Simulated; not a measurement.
## The complex V_O-H in LuAsO4 (I4_1/amd) at charge +1

Aim: the structure, spin and electronic states of V_O-H in LuAsO4 (I4_1/amd) with charge +1. The model is a cell of 24 host atoms with 1 O taken out and 1 H put in.

Main program and level: unnamed code; plane-wave PAW DFT, LDA; relaxation and single points of a defect supercell at fixed charge in a uniform background.

**1. The starting structure**

The cell holds 24 atoms: 4 Lu, 4 As, 15 O and 1 H. Cell: a = 6.870 Å, b = 6.870 Å, c = 6.169 Å, α = 90.0°, β = 90.0°, γ = 90.0°. It derives from LuAsO4 (space group I4_1/amd). Nearest the centre at fractional (0.184, 0.500, 0.570): H24 at 0.01 Å, As5 at 1.68 Å, Lu2 at 2.21 Å, Lu3 at 2.34 Å, O12 at 2.53 Å, O22 at 2.57 Å, O20 at 2.85 Å, O18 at 2.85 Å. The cell carries charge +1.

The host's dielectric constants go in as inputs: (3.56, 3.56, 4.07) for the electrons alone, (9.12, 9.12, 10.40) with the ions, computed on the host (DFPT, PBEsol, on the LDA cell), and a cell off the functional's own equilibrium shifts the ionic part.

The cell's shortest repeat is 6.2 Å.

**2. Geometry, LDA**

The atoms start from small random displacements, which break the site symmetry. Forces are taken at one point at (¼, ¼, ¼). The cell holds 1 electron fewer than the neutral one, with a uniform background that keeps it neutral on the whole.

The input, qp1.relax/input.yaml:

```yaml
crystal:
  lattice:
    - [6.86963235, 0.0, 0.0]
    - [0.0, 6.86963235, 0.0]
    - [0.0, 0.0, 6.16900656]
  atoms:
    - { symbol: Lu, position: [0.0, 0.0, 0.0] }
    - { symbol: Lu, position: [0.5, 0.5, 0.5] }
    - { symbol: Lu, position: [0.0, 0.5, 0.25] }
    - { symbol: Lu, position: [0.5, 0.0, 0.75] }
    - { symbol: As, position: [0.0, 0.5, 0.75] }
    - { symbol: As, position: [0.5, 0.0, 0.25] }
    - { symbol: As, position: [0.0, 0.0, 0.5] }
    - { symbol: As, position: [0.5, 0.5, 0.0] }
    - { symbol: O, position: [0.0, 0.18394508, 0.31995987] }
    - { symbol: O, position: [0.5, 0.68394508, 0.81995987] }
    - { symbol: O, position: [0.31605492, 0.0, 0.06995987] }
    - { symbol: O, position: [0.81605492, 0.5, 0.56995987] }
    - { symbol: O, position: [0.18394508, 0.5, 0.56995987] }
    - { symbol: O, position: [0.68394508, 0.0, 0.06995987] }
    - { symbol: O, position: [0.0, 0.81605492, 0.31995987] }
    - { symbol: O, position: [0.5, 0.31605492, 0.81995987] }
    - { symbol: O, position: [0.18394508, 0.0, 0.68004013] }
    - { symbol: O, position: [0.68394508, 0.5, 0.18004013] }
    - { symbol: O, position: [0.0, 0.31605492, 0.93004013] }
    - { symbol: O, position: [0.5, 0.81605492, 0.43004013] }
    - { symbol: O, position: [0.0, 0.68394508, 0.93004013] }
    - { symbol: O, position: [0.5, 0.18394508, 0.43004013] }
    - { symbol: O, position: [0.31605492, 0.5, 0.18004013] }
    - { symbol: O, position: [0.81605492, 0.0, 0.68004013] }
  supercell: [1, 1, 1]
  defects:
    - { vacancy: 12 }
    - { interstitial: { symbol: H, position: [0.184974, 0.5, 0.569797] } }
total_charge: 1
basis:
  ecutwfc: 420
  xc_grid: 2
hamiltonian:
  xc: lda
  pseudopotentials: { kind: paw, paw: { folder: soft_1 }, xc_functional: pbe }
kpoints:
  mp_grid: { grid: [1, 1, 1], shift: [0.25, 0.25, 0.25] }
scf:
  occupations: { method: fixed }
  max_iter: 60
output:
  forces: true
  charged_corrections:
    epsilon: [3.56, 3.56, 4.07]
    static_epsilon: [9.12, 9.12, 10.4]
    defect_position: [0.183945, 0.5, 0.56996]
relax:
  f_tol: 0.02
  max_steps: 80
  random_displacement: { seed: 1871 }
checkpoint:
  write: "../qp1.relax.run"
  compress: false
  write_wavefunctions: true
  write_every: 100000
```

Started as:

```sh
$ dft run input.yaml --threads 4 --pin off --max-ram 15073MiB --backend cpu --events-out ev --progress --plain --runs-dir out
```

Numbers of over 12 decimals in the logs are rounded to 6 here.

Log:

```text
[... repeated set-up lines and file paths are left out, and long positions are rounded to six places ...]
Engine: dft, aarch64-unknown-linux-gnu
Pseudopotentials: kind: paw
Pseudopotential: Lu, paw, valence charge 25, recommended cutoff 420 eV (normal), soft_1/Lu.paw
Pseudopotential: As, paw, valence charge 15, recommended cutoff 420 eV (normal), soft_1/As.paw
Pseudopotential: O, paw, valence charge 6, recommended cutoff 420 eV (normal), soft_1/O.paw
Pseudopotential: H, paw, valence charge 1, recommended cutoff 420 eV (normal), soft_1/H.paw
Functional definition: SPW92
  exchange = slater_x
  correlation = pw_c
Crystal: 24 atoms, lattice volume = 291.127 Å³
Basis set: ecut = 420 eV, 5713 PW (Γ), exchange–correlation on 96×96×90 points (8 copies of the dense FFT grid, shifted against one another)
Bands: 150, of which v1, the nominal top of the filled ones, is band 125 counted from 1 (124 counted from 0)
Symmetry: 1 space group operations
k-points: 1
Non-local potential: Lu, projectors of the file, l = 0: 3, l = 1: 2, l = 2: 2, l = 3: 3
Non-local potential: As, projectors of the file, l = 0: 2, l = 1: 2, l = 2: 3, l = 3: 1
Non-local potential: O, projectors of the file, l = 0: 2, l = 1: 2, l = 2: 1
Non-local potential: H, projectors of the file, l = 0: 2, l = 1: 1
PAW form: soft (Blöchl's): semilocal exchange-correlation on the pseudo side does not see the compensation charge
PAW frozen core: Lu, regenerated for the run's functional, and the local potential with it (the file was generated under x = pbe(κ = 0.804, μ = 0.219515), c = pbe(β = 0.066725))
PAW frozen core: As, regenerated for the run's functional, and the local potential with it (the file was generated under x = pbe(κ = 0.804, μ = 0.219515), c = pbe(β = 0.066725))
PAW frozen core: O, regenerated for the run's functional, and the local potential with it (the file was generated under x = pbe(κ = 0.804, μ = 0.219515), c = pbe(β = 0.066725))
PAW one-centre angular grid: Lu, 590 points (default); XC on 64 Gauss nodes
PAW one-centre angular grid: As, 590 points (default); XC on 64 Gauss nodes
PAW one-centre angular grid: O, 110 points (default); XC on 64 Gauss nodes
PAW one-centre angular grid: H, 110 points (default); XC on 64 Gauss nodes
Initial density: superposition of atomic densities (chi_scale 0.1, normalization cell, long waves kept (reshape's long-wave potential 0.14 eV rms))
Initial wavefunctions: pseudopotential atomic-orbital guess
Functional: x = slater, c = lda
SCF iter   1: F=—  HF=-85468.297835 eV  |F-HF|=—  |Δ(HF+E_count)|=         —  Δρ=1.30e-1  dr2=8.76e1  ethr=3.10e-3  ⟨swp⟩=5.0  Hψ=499  notcnv=0  defer=22
preconditioner: auto → Resta (q_TF=auto, 2.660 Å⁻¹)  ε∞=4.1  [insulator: Δε(μ)=2.177 eV  Ē_g=18.976 eV  n_scr=84 (ndim 8)  ℏωp=33.1 eV  f_vac=0.018  ε∞_Penn≈4.1]
SCF iter   2: F=—  HF=-85445.367746 eV  |F-HF|=—  |Δ(HF+E_count)|=    2.29e1  Δρ=4.88e-2  dr2=1.17e1  ethr=3.10e-3  ⟨swp⟩=4.0  Hψ=488  notcnv=0  defer=22
SCF iter   3: F=—  HF=-85441.152645 eV  |F-HF|=—  |Δ(HF+E_count)|=    4.22e0  Δρ=3.46e-2  dr2=4.26e0  ethr=3.10e-3  ⟨swp⟩=4.0  Hψ=426  notcnv=0  defer=19
SCF iter   4: F=—  HF=-85438.501971 eV  |F-HF|=—  |Δ(HF+E_count)|=    2.65e0  Δρ=1.29e-2  dr2=4.23e-1  ethr=1.70e-3  ⟨swp⟩=4.0  Hψ=346  notcnv=0  defer=22
SCF iter   5: F=—  HF=-85438.734651 eV  |F-HF|=—  |Δ(HF+E_count)|=   2.33e-1  Δρ=9.12e-3  dr2=2.09e-1  ethr=1.69e-4  ⟨swp⟩=4.0  Hψ=423  notcnv=0  defer=23
SCF iter   6: F=—  HF=-85438.667359 eV  |F-HF|=—  |Δ(HF+E_count)|=   6.73e-2  Δρ=2.58e-3  dr2=2.22e-2  ethr=8.37e-5  ⟨swp⟩=4.0  Hψ=305  notcnv=0  defer=23
SCF iter   7: F=—  HF=-85438.662111 eV  |F-HF|=—  |Δ(HF+E_count)|=   5.25e-3  Δρ=1.43e-3  dr2=4.99e-3  ethr=8.86e-6  ⟨swp⟩=4.0  Hψ=423  notcnv=0  defer=23
SCF iter   8: F=—  HF=-85438.659775 eV  |F-HF|=—  |Δ(HF+E_count)|=   2.34e-3  Δρ=6.31e-4  dr2=1.34e-3  ethr=2.00e-6  ⟨swp⟩=3.0  Hψ=308  notcnv=0  defer=23
SCF iter   9: F=—  HF=-85438.660183 eV  |F-HF|=—  |Δ(HF+E_count)|=   4.08e-4  Δρ=3.41e-4  dr2=3.16e-4  ethr=5.38e-7  ⟨swp⟩=3.0  Hψ=383  notcnv=0  defer=23
SCF iter  10: F=—  HF=-85438.660181 eV  |F-HF|=—  |Δ(HF+E_count)|=   1.97e-6  Δρ=1.21e-4  dr2=3.25e-5  ethr=1.26e-7  ⟨swp⟩=2.0  Hψ=256  notcnv=0  defer=23
SCF iter  11: F=-85438.660175 eV  HF=-85438.660183 eV  |F-HF|=8.86e-6  |Δ(HF+E_count)|=   2.04e-6  Δρ=6.27e-5  dr2=8.66e-6  ethr=4.00e-9  ⟨swp⟩=6.0  Hψ=779  notcnv=0
SCF 1 converged in 11 iterations: F = -85438.660175 eV  dr2 = 8.66e-6
  greatest PAW one-centre occupation: 1.000 electrons in one spin orbital (limit 2), on the As atom at site 7 (counted from 0), in its partial waves of l = 2
relax step   1: F+E_penalty+E_count = -85438.66017452 eV  Δ(F+E_penalty+E_count) = +0.000e0 eV  max|allowed force component| = 4.619e0 eV/Å  Δτ_max = 0.0000 Å  (11 SCF iters, dr2 threshold 1.00e-5 eV, accepted)
[... the SCF cycles and remarks between the steps are left out from here to the last step ...]
relax step   2: F+E_penalty+E_count = -85440.07184023 eV  Δ(F+E_penalty+E_count) = -1.412e0 eV  max|allowed force component| = 1.811e0 eV/Å  Δτ_max = 0.1949 Å  (8 SCF iters, dr2 threshold 1.00e-4 eV, accepted)
relax step   3: F+E_penalty+E_count = -85440.43072852 eV  Δ(F+E_penalty+E_count) = -3.589e-1 eV  max|allowed force component| = 4.056e-1 eV/Å  Δτ_max = 0.2000 Å  (8 SCF iters, dr2 threshold 1.00e-4 eV, accepted)
relax step   4: F+E_penalty+E_count = -85440.46465279 eV  Δ(F+E_penalty+E_count) = -3.392e-2 eV  max|allowed force component| = 1.323e-1 eV/Å  Δτ_max = 0.1263 Å  (7 SCF iters, dr2 threshold 1.03e-5 eV, accepted)
relax step   5: F+E_penalty+E_count = -85440.46782638 eV  Δ(F+E_penalty+E_count) = -3.174e-3 eV  max|allowed force component| = 1.250e-1 eV/Å  Δτ_max = 0.0850 Å  (8 SCF iters, dr2 threshold 1.09e-6 eV, accepted)
relax step   6: F+E_penalty+E_count = -85440.47033667 eV  Δ(F+E_penalty+E_count) = -2.510e-3 eV  max|allowed force component| = 5.531e-2 eV/Å  Δτ_max = 0.0372 Å  (7 SCF iters, dr2 threshold 1.66e-6 eV, accepted)
relax step   7: F+E_penalty+E_count = -85440.47089702 eV  Δ(F+E_penalty+E_count) = -5.604e-4 eV  max|allowed force component| = 2.239e-2 eV/Å  Δτ_max = 0.0375 Å  (8 SCF iters, dr2 threshold 5.98e-7 eV, accepted)
relax step   8: F+E_penalty+E_count = -85440.47103117 eV  Δ(F+E_penalty+E_count) = -1.341e-4 eV  max|allowed force component| = 9.459e-3 eV/Å  Δτ_max = 0.0298 Å  (8 SCF iters, accepted)
SCF iter   1: F=—  HF=-85440.471609 eV  |F-HF|=—  |Δ(HF+E_count)|=         —  Δρ=8.00e-4  dr2=9.81e-4  ethr=4.68e-6  ⟨swp⟩=6.0  Hψ=322  notcnv=0  defer=23
SCF iter   2: F=—  HF=-85440.471335 eV  |F-HF|=—  |Δ(HF+E_count)|=   2.73e-4  Δρ=4.08e-4  dr2=2.55e-4  ethr=3.92e-7  ⟨swp⟩=2.0  Hψ=259  notcnv=0  defer=23
SCF iter   3: F=—  HF=-85440.471292 eV  |F-HF|=—  |Δ(HF+E_count)|=   4.38e-5  Δρ=1.35e-4  dr2=2.93e-5  ethr=1.02e-7  ⟨swp⟩=3.0  Hψ=258  notcnv=0  defer=23
SCF iter   4: F=—  HF=-85440.471114 eV  |F-HF|=—  |Δ(HF+E_count)|=   1.77e-4  Δρ=8.68e-5  dr2=1.61e-5  ethr=1.17e-8  ⟨swp⟩=4.0  Hψ=381  notcnv=0  defer=22
SCF iter   5: F=—  HF=-85440.471111 eV  |F-HF|=—  |Δ(HF+E_count)|=   3.62e-6  Δρ=2.90e-5  dr2=1.71e-6  ethr=6.42e-9  ⟨swp⟩=2.0  Hψ=232  notcnv=0  defer=22
SCF iter   6: F=—  HF=-85440.471111 eV  |F-HF|=—  |Δ(HF+E_count)|=   3.11e-7  Δρ=1.01e-5  dr2=2.41e-7  ethr=6.83e-10  ⟨swp⟩=3.0  Hψ=346  notcnv=0  defer=22
SCF iter   7: F=-85440.471110 eV  HF=-85440.471110 eV  |F-HF|=5.23e-8  |Δ(HF+E_count)|=   1.17e-7  Δρ=6.37e-6  dr2=8.58e-8  ethr=4.00e-11  ⟨swp⟩=7.0  Hψ=881  notcnv=0
SCF 9 converged in 7 iterations: F = -85440.471110 eV  dr2 = 8.58e-8
relax step   9: F+E_penalty+E_count = -85440.47111034 eV  Δ(F+E_penalty+E_count) = -7.917e-5 eV  max|allowed force component| = 4.485e-3 eV/Å  Δτ_max = 0.0162 Å  (7 SCF iters, accepted)
NSCF: frozen V_eff on 1 k-points
the band table was solved once a step of the walk had ended and its energy, with any forces and stress, was formed, with the checks that follow a solve (768 applications of the Hamiltonian). They found nothing against the state; [...]
SCF converged after 7 iterations
Free energy (F): -85440.471110 eV
Harris-Foulkes:  -85440.471110 eV  (|F-HF|=5.23e-8)
Internal energy: -85440.471110 eV  (E = F + TS)
E sigma→0 (E₀):  -85440.471110 eV
Fermi energy:    8.206773 eV
--- Per-component energies (eV) ---
  E_band       = -1218.060947
  E_kinetic    = 4598.372772
  E_local      = -42531.338723  (includes V_loc(G=0)·N_el)
  E_nonlocal   = 2044.448885
  E_hartree    = 18709.734618
  E_xc         = -2162.410181
  E_vxc        = -2665.733749  (∫ρ·V_xc dr)
  E_paw        = -38750.146540  (= ΣΔE_a)
  E_vpaw       = -83.288156  (= ΣTr[D̂ρ^β])
  E_aug_tail   = 0.010828  (compensation charges beyond the density's cutoff)
  E_ewald      = -27368.170586
  E_core_change = 19.027818  (= ΣΔE_core)
  E_smearing   = -0.000000  (= −TS)
  E_closure    = 0.000000  (closes the sum)
  E_deformation_potential = 17.777424  (in the stress; not in F)
  Σ components = -85440.471110   (vs F -85440.471110, Δ=0.00e0)
--- Forces (eV/Å), atoms counted from 1 ---
  atom   1  Lu    -0.00021080    -0.00313160    -0.00061267
  atom   2  Lu     0.00093293    -0.00108131    -0.00037769
  atom   3  Lu     0.00209693     0.00150154    -0.00090275
  atom   4  Lu    -0.00103576     0.00129298    -0.00084494
  atom   5  As     0.00205467     0.00075595     0.00430390
  atom   6  As     0.00040410     0.00230234    -0.00189100
  atom   7  As     0.00069944     0.00008386    -0.00157566
  atom   8  As    -0.00329560    -0.00071243    -0.00105950
  atom   9  O      0.00002834     0.00153766     0.00005580
  atom  10  O      0.00078535     0.00074961    -0.00104920
  atom  11  O     -0.00028321    -0.00034446     0.00070595
  atom  12  O     -0.00449027     0.00001661     0.00200000
  atom  13  O      0.00105498    -0.00058518    -0.00012413
  atom  14  O     -0.00028961    -0.00096453     0.00000669
  atom  15  O      0.00175341     0.00038199     0.00027675
  atom  16  O     -0.00018244    -0.00074777     0.00014170
  atom  17  O      0.00188517    -0.00012315    -0.00252389
  atom  18  O     -0.00268219     0.00014605     0.00110192
  atom  19  O      0.00012977    -0.00174864     0.00011116
  atom  20  O     -0.00049030    -0.00148091     0.00104674
  atom  21  O      0.00009571    -0.00080408     0.00042545
  atom  22  O      0.00221606     0.00116692     0.00053162
  atom  23  O     -0.00040996     0.00091579     0.00176890
  atom  24  H     -0.00088850     0.00124776    -0.00150421
  max |Σ_I F_I| component: 3.75e-4 eV/Å
--- Charged-cell corrections in eV (Makov–Payne, q = +1.000 e, ε = [9.120, 9.120, 10.400]) ---
  F (periodic)     = -85440.471110  (uncorrected; the corrections below are reported, never added to it)
  E_corr1          = +0.320206  (monopole, q²α_M/2ε̄L, of the cell on which ε is isotropic)
  F Makov-Payne    = -85440.150904  (F + E_corr1; no measured alignment; for a localised charge, not one spread in a band: unchecked)
  no potential alignment in this run, which stands beside a crystal: run the host's input off dft write-host-input, and read the two finished runs by dft place-levels (neither reads a slab, a wire or a sheet, whose cell leaves a vacuum)
--- Band table (eV) ---
  k-point 0: bands = ["-44.8228", "-44.6662", "-44.2566", "-44.1238", [... 142 left out ...] "17.3940", "17.4715", "17.6064", "17.7788"]
--- Relaxed structure (9 steps of the walk, 9 accepted, 0 SCFs on fresh bases) ---
  F+E_penalty+E_count = -85440.47111034 eV   max|allowed force component| = 4.485e-3 eV/Å
  atoms:
    - { symbol: Lu, position: [0.001937, 0.003599, -0.000259] }
    - { symbol: Lu, position: [0.522759, 0.498763, 0.495513] }
    - { symbol: Lu, position: [-0.013066, 0.501773, 0.229631] }
    - { symbol: Lu, position: [0.500201, -0.000764, 0.750695] }
    - { symbol: As, position: [0.001695, 0.506990, 0.748685] }
    - { symbol: As, position: [0.500947, -0.000528, 0.250650] }
    - { symbol: As, position: [0.001178, 0.001724, 0.499335] }
    - { symbol: As, position: [0.482631, 0.498390, 0.000618] }
    - { symbol: O, position: [0.009564, 0.189670, 0.321887] }
    - { symbol: O, position: [0.483025, 0.679541, 0.815542] }
    - { symbol: O, position: [0.317445, -0.002338, 0.069977] }
    - { symbol: O, position: [0.831833, 0.498436, 0.554757] }
    - { symbol: O, position: [0.685798, 0.003763, 0.070909] }
    - { symbol: O, position: [0.006143, 0.813113, 0.323108] }
    - { symbol: O, position: [0.476483, 0.319514, 0.812755] }
    - { symbol: O, position: [0.183270, -0.004959, 0.681951] }
    - { symbol: O, position: [0.676590, 0.492516, 0.168331] }
    - { symbol: O, position: [0.005114, 0.319252, 0.919968] }
    - { symbol: O, position: [0.503989, 0.813071, 0.429679] }
    - { symbol: O, position: [-0.018316, 0.687869, 0.927649] }
    - { symbol: O, position: [0.497020, 0.184390, 0.431489] }
    - { symbol: O, position: [0.308250, 0.502616, 0.196378] }
    - { symbol: O, position: [0.815679, 0.005856, 0.677262] }
    - { symbol: H, position: [0.189963, 0.527795, 0.620803] }
```

Elapsed: 19 s, on 4 threads of Arm Neoverse V2, shared host; peak memory 0.6 GiB; 70 s of CPU time.

Relaxation path:

```tsv
step	energy less that of the first step (eV)	largest force component (eV/Å)
1	0.0000	4.6192
2	-1.4117	1.8111
3	-1.7706	0.4056
4	-1.8045	0.1323
5	-1.8077	0.1250
6	-1.8102	0.0553
7	-1.8107	0.0224
8	-1.8109	0.0095
9	-1.8109	0.0045
```

The atoms that moved most (Å, from the sites as typed, ahead of the random displacement, the mean shift of all atoms taken out):

```tsv
atom	dx	dy	dz	length
H24	0.043	0.179	0.315	0.365
Lu2	0.165	-0.020	-0.027	0.169
O15	-0.153	0.012	-0.044	0.159
O12	0.117	-0.022	-0.093	0.151
Lu3	-0.081	0.001	-0.125	0.149
O20	-0.117	0.015	-0.014	0.119
O10	-0.108	-0.042	-0.027	0.119
As8	-0.110	-0.023	0.004	0.113
```

Final coordinates:

```xyz
24
Lattice="6.8696 0.0000 0.0000 0.0000 6.8696 0.0000 0.0000 0.0000 6.1690" Properties=species:S:1:pos:R:3 pbc="T T T"
Lu    0.0133    0.0247   -0.0016
Lu    3.5912    3.4263    3.0568
Lu   -0.0898    3.4470    1.4166
Lu    3.4362   -0.0052    4.6310
As    0.0116    3.4828    4.6186
As    3.4413   -0.0036    1.5463
As    0.0081    0.0118    3.0804
As    3.3155    3.4238    0.0038
O     0.0657    1.3030    1.9857
O     3.3182    4.6682    5.0311
O     2.1807   -0.0161    0.4317
O     5.7144    3.4241    3.4223
O     4.7112    0.0259    0.4374
O     0.0422    5.5858    1.9933
O     3.2733    2.1949    5.0139
O     1.2590   -0.0341    4.2070
O     4.6479    3.3834    1.0384
O     0.0351    2.1931    5.6753
O     3.4622    5.5855    2.6507
O    -0.1258    4.7254    5.7227
O     3.4143    1.2667    2.6619
O     2.1176    3.4528    1.2115
O     5.6034    0.0402    4.1780
H     1.3050    3.6258    3.8297
```

The largest force component ends at 0.0045 eV/Å, within the tolerance of 0.02 eV/Å. The energy fell by 1.81 eV, counted from the randomly displaced start.

The atoms nearest to the centre after the run:

```tsv
atom	distance (Å)
H24	0.370
As5	1.669
Lu2	2.372
O12	2.421
O22	2.458
Lu3	2.498
O18	2.777
O15	2.796
O10	2.835
```

Neighbours of the added atoms: H24: As5 1.52, Lu2 2.42, O12 2.50 Å.

(Continued in part 2 of 2.)

[Logs are printed without paths, hosts, clocks, repeated set-up lines and the standing remarks that a program may print on its own settings, such as how far it seeks lower states.]

[Hosts, paths, dates, database ids (printed as entryN), source tags and the programs' standing remarks are cut or masked in the printed files.]

[A defect's name tells the site on which it was built; relaxed atoms can leave that site.]

[For some hosts the program warned that the k-mesh of the response run may be too coarse for force constants and the static dielectric constant; such warnings are not shown here.]
